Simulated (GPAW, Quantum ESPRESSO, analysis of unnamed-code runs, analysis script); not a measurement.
# Calculated records

**GaN (F-43m):Mg_Ga, transition levels from a 54-atom cell (GPAW)**

The cell holds 54 atoms: 26 Ga, 27 N and 1 Mg. Its edges and angles: a = 9.536 Å, b = 9.536 Å, c = 9.536 Å, α = 60.0°, β = 60.0°, γ = 60.0°. It derives from GaN (space group F-43m). Nearest the centre at fractional (0.333, 0.667, 0.667): Mg35 at 0.00 Å, N34 at 1.99 Å, N36 at 1.99 Å, N30 at 2.00 Å, N18 at 2.02 Å, Ga47 at 3.17 Å, Ga51 at 3.17 Å, Ga33 at 3.17 Å.

| Property | Result |
| --- | --- |
| method | GPAW plane-wave PAW DFT, PBEsol; relaxation of all atoms of a defect supercell (and 4 further levels or steps) |
| program | GPAW 26.7.0 and analysis script |
| settings of one run | k points one point (1/4, 1/4, 1/4), mode pw, nbands 120, convergence density: 1e-05, forces: 0.001, cutoff 550 eV, ecut scale 550, cell from relaxed with Quantum ESPRESSO at this level in an earlier run |
| cost | 4 runs, 24 min in all on 8 MPI ranks of Arm Neoverse V2, shared host (the runs of this entry) |
| notes | Limits: PBEsol makes the gap too small and tends to spread out bound carriers; force components of up to 0.17 eV/Å remain in a run at the final settings. |
| gap of the host | 1.77 eV |
| formation energy at charge minus 1, Fermi level at the valence top, the exchanged atoms from their elements | 1.57 eV |

With GPAW, Mg_Ga has (0/−1) at 0.15 eV from the valence top, in doubt (see the remarks), in a gap of 1.77 eV (charges −1 to 0 were run). The largest correction, 0.284 eV at charge −1, is 0.232 eV from the point charge and 0.052 eV from the shift.

[Hosts, paths, dates, database ids (printed as entryN), source tags and the programs' standing remarks are cut or masked in the printed files.]

[This study's Quantum ESPRESSO runs used version 7.5.]
